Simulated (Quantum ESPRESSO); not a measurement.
# GaSb (F-43m): modes at Γ and the response to a field

Which modes does GaSb (F-43m) have at the zone centre?

Calculated with Quantum ESPRESSO 7.5; DFT LDA, scalar-relativistic, plane waves, GBRV ultrasoft pseudopotentials.

The database entry behind the starting cell differs from later determinations by our own check (about 0.4 % long), so it need not match the best structure at ambient conditions.

### Step 1. Starting point

Symmetry: F-43m, No. 216, cubic system. The conventional cell has a = 6.118 Å, b = 6.118 Å, c = 6.118 Å, α = 90.00°, β = 90.00°, γ = 90.00°. Nearest to Ga lie 4 Sb at 2.65 Å. Sb has 4 Ga at 2.65 Å nearest. Farther neighbours are not listed.

### Step 2. A probe with smearing

Before anything dear is run, a loose run with smearing shows whether this is a metal and how far the cell is from rest.

probe.in

```
&CONTROL
  calculation = 'scf'
  prefix      = 'x'
  outdir      = './tmp'
  pseudo_dir  = './pseudo'
  tprnfor     = .true.
  tstress     = .true.
  verbosity   = 'high'
/
&SYSTEM
  ibrav       = 2
  celldm(1)   = 11.56134443
  nat         = 2
  ntyp        = 2
  ecutwfc     = 50.0
  ecutrho     = 400.0
  occupations = 'smearing'
  smearing    = 'gaussian'
  degauss     = 0.01
/
&ELECTRONS
  conv_thr         = 1.0d-07
  mixing_beta      = 0.7
  electron_maxstep = 100
/
ATOMIC_SPECIES
 Ga     69.7230  Ga.upf
 Sb    121.7600  Sb.upf
ATOMIC_POSITIONS crystal
 Ga     0.000000000   0.000000000   0.000000000
 Sb     0.250000000   0.250000000   0.250000000
K_POINTS automatic
 6 6 6 1 1 1
```

Started as:

```
> OMP_NUM_THREADS=1 mpirun -n 4 pw.x -nk 4 -in probe.in > probe.out
```

Log:

```text
[banners, grids, parts of the stress and lines that vanish by symmetry left out]
Program PWSCF v.7.5
     bravais-lattice index     =            2
     lattice parameter (alat)  =      11.5613  a.u.
[...]
kinetic-energy cutoff     =      50.0000  Ry
     charge density cutoff     =     400.0000  Ry
     scf convergence threshold =      1.0E-07
[...]
Exchange-correlation=  SLA  PZ   NOGX NOGC
                           (   1   1   0   0   0   0   0)
[...]
24 Sym. Ops. (no inversion) found
[...]
(     0          1          0      )
                  (     0          0          1      )
[...]
(  0.0000000  1.0000000  0.0000000 )
                  (  0.0000000  0.0000000  1.0000000 )
[...]
(     1          0         -1      )
                  (     0          0         -1      )
[...]
(  0.0000000  1.0000000  0.0000000 )
[...]
(    -1          0          1      )
                  (    -1          0          0      )
[...]
(  0.0000000  0.0000000  1.0000000 )
                  (  0.0000000 -1.0000000  0.0000000 )
[...]
number of k points=    28  Gaussian smearing, width (Ry)=  0.0100
[...]
End of self-consistent calculation
[...]
the Fermi energy is     8.0469 ev
!    total energy              =    -599.56211967 Ry
[...]
convergence has been achieved in  10 iterations
[...]
atom    1 type  1   force =     0.00000000    0.00000000    0.00000000
     atom    2 type  2   force =    -0.00000000    0.00000000    0.00000000
[...]
Total force =     0.000000     Total SCF correction =     0.000000
[...]
total   stress  (Ry/bohr**3)                   (kbar)     P=      -18.69
[...]
XML data file, charge density, pseudopotentials, collected wavefunctions

   JOB DONE.
```

It took 9.3 s on 4 MPI ranks of Arm Neoverse V2, shared host; 36 s of CPU time.

This step gave:

* volume per atom: 28.62 Å³
* pressure: -1.869 GPa
* gap on the k-mesh: 0.4567 eV

A gap of 0.46 eV opens on this mesh, so the crystal is taken as an insulator; the start stands at -1.9 GPa.

### Step 3. Relaxing the cell and atoms

The relaxation runs at a cutoff a fifth above that of the response, since stress converges more slowly with the basis than frequencies do. Forces and stress are brought to rest with tight thresholds.

relax.in

```
&CONTROL
  calculation   = 'vc-relax'
  prefix        = 'x'
  outdir        = './tmp'
  pseudo_dir    = './pseudo'
  tprnfor       = .true.
  tstress       = .true.
  forc_conv_thr = 2.0d-05
  etot_conv_thr = 1.0d-07
  nstep         = 40
/
&SYSTEM
  ibrav       = 2
  celldm(1)   = 11.56134443
  nat         = 2
  ntyp        = 2
  ecutwfc     = 60
  ecutrho     = 480.0
  occupations = 'fixed'
  nbnd        = 19
/
&ELECTRONS
  conv_thr         = 1.0d-11
  mixing_beta      = 0.7
  electron_maxstep = 100
/
&IONS
/
&CELL
  press_conv_thr = 0.2
/
ATOMIC_SPECIES
 Ga     69.7230  Ga.upf
 Sb    121.7600  Sb.upf
ATOMIC_POSITIONS crystal
 Ga     0.000000000   0.000000000   0.000000000
 Sb     0.250000000   0.250000000   0.250000000
K_POINTS automatic
 10 10 10 1 1 1
```

Started as:

```
> OMP_NUM_THREADS=1 mpirun -n 4 pw.x -nk 4 -in relax.in > relax.out
```

Log:

```text
[banners, grids, parts of the stress and lines that vanish by symmetry left out]
[banner, memory and clock lines left out]
Program PWSCF v.7.5

[...]
kinetic-energy cutoff     =      60.0000  Ry
     charge density cutoff     =     480.0000  Ry
     scf convergence threshold =      1.0E-11
[...]
energy convergence thresh.=      1.0E-07
     force convergence thresh. =      2.0E-05
     press convergence thresh. =      2.0E-01
     Exchange-correlation=  SLA  PZ   NOGX NOGC
                           (   1   1   0   0   0   0   0)
[...]
24 Sym. Ops. (no inversion) found
[...]
number of k points=   110
[...]
End of self-consistent calculation
[...]
highest occupied, lowest unoccupied level (ev):     7.8817    8.2310
!    total energy              =    -599.56265996 Ry
[...]
convergence has been achieved in  19 iterations
[...]
atom    1 type  1   force =    -0.00000000   -0.00000000   -0.00000000
     atom    2 type  2   force =     0.00000000    0.00000000    0.00000000
     Total force =     0.000000     Total SCF correction =     0.000000
[...]
total   stress  (Ry/bohr**3)                   (kbar)     P=      -17.77
[...]
number of bfgs steps    =   0
[...]
CELL_PARAMETERS (alat= 11.56134443)
[...]
ATOMIC_POSITIONS (crystal)
Ga               0.0000000000       -0.0000000000        0.0000000000
Sb               0.2500000000        0.2500000000        0.2500000000
[...]
New effective cutoffs (rho, wfc):  482.57   60.36
[...]
End of self-consistent calculation
[...]
highest occupied, lowest unoccupied level (ev):     8.0042    8.3734
!    total energy              =    -599.56302292 Ry
[...]
convergence has been achieved in   6 iterations
[...]
atom    1 type  1   force =     0.00000000    0.00000000    0.00000000
     atom    2 type  2   force =     0.00000000    0.00000000    0.00000000
     Total force =     0.000000     Total SCF correction =     0.000000
[...]
total   stress  (Ry/bohr**3)                   (kbar)     P=      -13.39
[...]
number of bfgs steps    =   1
[...]
CELL_PARAMETERS (alat= 11.56134443)
[...]
ATOMIC_POSITIONS (crystal)
Ga               0.0000000000       -0.0000000000        0.0000000000
Sb               0.2500000000        0.2500000000        0.2500000000
[...]
New effective cutoffs (rho, wfc):  486.98   60.91
[...]
End of self-consistent calculation
[...]
highest occupied, lowest unoccupied level (ev):     8.1909    8.5906
!    total energy              =    -599.56337194 Ry
[...]
convergence has been achieved in   9 iterations
[...]
atom    1 type  1   force =    -0.00000000   -0.00000000    0.00000000
     atom    2 type  2   force =    -0.00000000    0.00000000   -0.00000000
     Total force =     0.000000     Total SCF correction =     0.000000
[...]
total   stress  (Ry/bohr**3)                   (kbar)     P=       -6.52
[...]
number of bfgs steps    =   2
[...]
CELL_PARAMETERS (alat= 11.56134443)
[...]
ATOMIC_POSITIONS (crystal)
[...]
New effective cutoffs (rho, wfc):  491.15   61.43
[...]
End of self-consistent calculation
[...]
highest occupied, lowest unoccupied level (ev):     8.3683    8.7970
!    total energy              =    -599.56346816 Ry
[...]
convergence has been achieved in   9 iterations
[...]
atom    1 type  1   force =     0.00000000    0.00000000    0.00000000
     atom    2 type  2   force =    -0.00000000   -0.00000000   -0.00000000
     Total force =     0.000000     Total SCF correction =     0.000000
[...]
total   stress  (Ry/bohr**3)                   (kbar)     P=        0.36
[...]
number of bfgs steps    =   3
[...]
CELL_PARAMETERS (alat= 11.56134443)
[...]
ATOMIC_POSITIONS (crystal)
[...]
New effective cutoffs (rho, wfc):  490.94   61.41
[...]
End of self-consistent calculation
[...]
highest occupied, lowest unoccupied level (ev):     8.3591    8.7863
!    total energy              =    -599.56346846 Ry
[...]
convergence has been achieved in   6 iterations
[...]
atom    1 type  1   force =     0.00000000   -0.00000000   -0.00000000
     atom    2 type  2   force =    -0.00000000   -0.00000000   -0.00000000
     Total force =     0.000000     Total SCF correction =     0.000000
[...]
total   stress  (Ry/bohr**3)                   (kbar)     P=       -0.01
[...]
number of bfgs steps    =   4
[...]
small trust_radius: resetting bfgs history
[...]
CELL_PARAMETERS (alat= 11.56134443)
[...]
ATOMIC_POSITIONS (crystal)
[...]
New effective cutoffs (rho, wfc):  490.94   61.41
[...]
End of self-consistent calculation
[...]
highest occupied, lowest unoccupied level (ev):     8.3591    8.7863
!    total energy              =    -599.56346846 Ry
[...]
convergence has been achieved in   2 iterations
[...]
atom    1 type  1   force =    -0.00000000   -0.00000000    0.00000000
     atom    2 type  2   force =     0.00000000    0.00000000    0.00000000
     Total force =     0.000000     Total SCF correction =     0.000000
[...]
total   stress  (Ry/bohr**3)                   (kbar)     P=       -0.00
[...]
bfgs converged in   6 scf cycles and   5 bfgs steps
[...]
End of BFGS Geometry Optimization
     Final enthalpy           =    -599.5634684583 Ry
     File ./tmp/x.bfgs deleted, as requested
[...]
CELL_PARAMETERS (alat= 11.56134443)
[...]
ATOMIC_POSITIONS (crystal)
Ga               0.0000000000       -0.0000000000       -0.0000000000
Sb               0.2500000000        0.2500000000        0.2500000000
[...]
Final scf calculation at the relaxed structure.
[...]
kinetic-energy cutoff     =      60.0000  Ry
     charge density cutoff     =     480.0000  Ry
     scf convergence threshold =      1.0E-13
[...]
press convergence thresh. =      2.0E-01
     Exchange-correlation=  SLA  PZ   NOGX NOGC
                           (   1   1   0   0   0   0   0)
[...]
24 Sym. Ops. (no inversion) found
[...]
number of k points=   110
[...]
c_bands:  1 eigenvalues not converged
     c_bands:  1 eigenvalues not converged
     c_bands:  1 eigenvalues not converged
     c_bands:  1 eigenvalues not converged
[...]
c_bands:  1 eigenvalues not converged
     c_bands:  1 eigenvalues not converged
[...]
End of self-consistent calculation
[...]
highest occupied, lowest unoccupied level (ev):     8.3591    8.7863
!    total energy              =    -599.56337636 Ry
[...]
convergence has been achieved in  20 iterations
[...]
atom    1 type  1   force =     0.00000000    0.00000000    0.00000000
     atom    2 type  2   force =    -0.00000000   -0.00000000   -0.00000000
     Total force =     0.000000     Total SCF correction =     0.000000
[...]
total   stress  (Ry/bohr**3)                   (kbar)     P=        0.31
[...]
XML data file, charge density, pseudopotentials, collected wavefunctions
```

Wall time 4 min (4 MPI ranks); 16 min of CPU time.

Relaxation path:

| step | energy less that of the first step (eV) | largest force (eV/Å) | pressure (GPa) | volume (Å³) |
| --- | --- | --- | --- | --- |
| 1 | 0.0000 | 0.0000 | -1.78 | 57.25 |
| 2 | -0.0049 | 0.0000 | -1.34 | 56.73 |
| 3 | -0.0097 | 0.0000 | -0.65 | 55.96 |
| 4 | -0.0110 | 0.0000 | 0.04 | 55.25 |
| 5 | -0.0110 | 0.0000 | 0.00 | 55.29 |
| 6 | -0.0110 | 0.0000 | 0.00 | 55.29 |
| 7 | -0.0097 | 0.0000 | 0.03 | 55.29 |

| conventional cell, symmetrised | before | after | change |
| --- | --- | --- | --- |
| a (Å) | 6.118 | 6.047 | -1.2 % |
| b (Å) | 6.118 | 6.047 | -1.2 % |
| c (Å) | 6.118 | 6.047 | -1.2 % |
| volume (Å³/atom) | 28.62 | 27.64 | -3.4 % |

Final coordinates:

```
CELL_PARAMETERS angstrom
-3.02365 0.00000 3.02365
0.00000 3.02365 3.02365
-3.02365 3.02365 0.00000
ATOMIC_POSITIONS crystal
Ga 0.00000 0.00000 0.00000
Sb 0.25000 0.25000 0.25000
```

The last row of the table of steps is pw.x's closing run on a basis chosen anew for the final cell, so its energy can jump.

This step gave:

* volume per atom: 27.64 Å³
* pressure: 0.031 GPa
* gap on the k-mesh: 0.4272 eV

The volume changes by -3.4 % from the cell with which this run began.

### Step 4. Ground state

Perturbation theory inherits every error of the wavefunctions, so the threshold is set near the limit of the arithmetic. With a gap, occupations are fixed, which also allows the response to an electric field.

scf.in

```
&CONTROL
  calculation = 'scf'
  prefix      = 'x'
  outdir      = './tmp'
  pseudo_dir  = './pseudo'
  tprnfor     = .true.
  tstress     = .true.
/
&SYSTEM
  ibrav       = 2
  celldm(1)   = 11.4277232
  nat         = 2
  ntyp        = 2
  ecutwfc     = 50.0
  ecutrho     = 400.0
  occupations = 'fixed'
  nbnd        = 19
/
&ELECTRONS
  conv_thr         = 1.0d-12
  mixing_beta      = 0.7
  electron_maxstep = 100
/
ATOMIC_SPECIES
 Ga     69.7230  Ga.upf
 Sb    121.7600  Sb.upf
ATOMIC_POSITIONS crystal
 Ga     0.000000000   0.000000000   0.000000000
 Sb     0.250000000   0.250000000   0.250000000
K_POINTS automatic
 8 8 8 1 1 1
```

Started as:

```
> OMP_NUM_THREADS=1 mpirun -n 4 pw.x -nk 4 -in scf.in > scf.out
```

Log:

```text
[banners, grids, parts of the stress and lines that vanish by symmetry left out]
[banner, memory and clock lines left out]
Program PWSCF v.7.5

[...]
kinetic-energy cutoff     =      50.0000  Ry
     charge density cutoff     =     400.0000  Ry
     scf convergence threshold =      1.0E-12
[...]
Exchange-correlation=  SLA  PZ   NOGX NOGC
                           (   1   1   0   0   0   0   0)
[...]
24 Sym. Ops. (no inversion) found
[...]
number of k points=    60
[...]
End of self-consistent calculation
[...]
highest occupied, lowest unoccupied level (ev):     8.3327    8.7965
!    total energy              =    -599.56288638 Ry
[...]
convergence has been achieved in  19 iterations
[...]
atom    1 type  1   force =     0.00000000    0.00000000    0.00000000
     atom    2 type  2   force =     0.00000000    0.00000000    0.00000000
     Total force =     0.000000     Total SCF correction =     0.000000
[...]
total   stress  (Ry/bohr**3)                   (kbar)     P=       -0.72
[...]
XML data file, charge density, pseudopotentials, collected wavefunctions
```

Elapsed: 25 s, on 4 MPI ranks.

Read from the output:

* pressure: -0.072 GPa
* gap on the k-mesh: 0.4638 eV

The cell stands at -0.072 GPa, close enough for phonons.

(Continued in part 2 of 2.)

[Host names and launcher messages were left out of these logs when they were recorded.]

[Logs are printed without paths, hosts, clocks, repeated set-up lines and the standing remarks that a program may print on its own settings, such as how far it seeks lower states.]

[Hosts, paths, dates, database ids (printed as entryN), source tags and the programs' standing remarks are cut or masked in the printed files.]
